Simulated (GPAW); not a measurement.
SiC (Moissanite), treated twice.

Symmetry: P6_3mc, No. 186, hexagonal system. Conventional cell: a = 3.076 Å, b = 3.076 Å, c = 5.048 Å, α = 90.00°, β = 90.00°, γ = 120.00°. Nearest to Si lie 4 C at 1.87 to 1.94 Å. Nearest to C lie 4 Si at 1.87 to 1.94 Å. Farther neighbours are not listed.

```
Si C
1.0
     3.07600    0.00000    0.00000
    -1.53800    2.66389    0.00000
     0.00000    0.00000    5.04800
Si C
2 2
Cartesian
  0.0000 1.7759 0.0000
  1.5380 0.8880 2.5240
  0.0000 1.7759 1.9435
  1.5380 0.8880 4.4675
```

The cell and positions come from the Crystallography Open Database and are kept as given unless a step says otherwise.

The first (GPAW, G0W0 on PBE, PAW, 3×3×4 mesh, 93 bands, screening to 100 eV, Godby-Needs plasmon pole) moved the gap on the mesh from 2.31 eV to 2.87 eV.

Q: What gap does the second give (GPAW, G0W0 on PBE, PAW, 3×3×4 mesh, 93 bands, screening to 100 eV, full frequency, Hilbert transform)?

2.92 eV, that is +0.06 eV from the first. These two treatments agree here; that need not hold for other pole counts or grids.

These stock PAW sets were not made for GW.

In the G0W0 run levels were corrected at 3 k points alone, so a gap called «on the mesh» is the least over those, and an edge elsewhere would be missed.

Wall times in the study that this comes from, which may hold more runs than are used here (GPAW, PBE, SiC, 4 atoms, k-mesh 3×3×4, cutoff 600 eV), all on 4 MPI ranks of Arm Neoverse V1, shared host:

| run | bands | screening cutoff | frequencies | wall time |
| --- | --- | --- | --- | --- |
| states at fixed density | 103 | – | – | 12 s |
| G0W0 | 93 | 100 eV | plasmon pole | 19 s |
| G0W0 | 93 | 100 eV | full frequency | 34 s |

Each time is that of one step. Some steps read the files of earlier runs, which need not all be listed here.

[Paths, hosts, dates, memory and timing lines, banners, echoed tables and standing remarks are left out of the program output.]

[Logs are printed without paths, hosts, clocks, repeated set-up lines and the standing remarks that a program may print on its own settings, such as how far it seeks lower states.]

[Runs of the session that timed out or met a known fault of the program may be left out.]

[Hosts, paths, dates, database ids (printed as entryN), source tags and the programs' standing remarks are cut or masked in the printed files.]
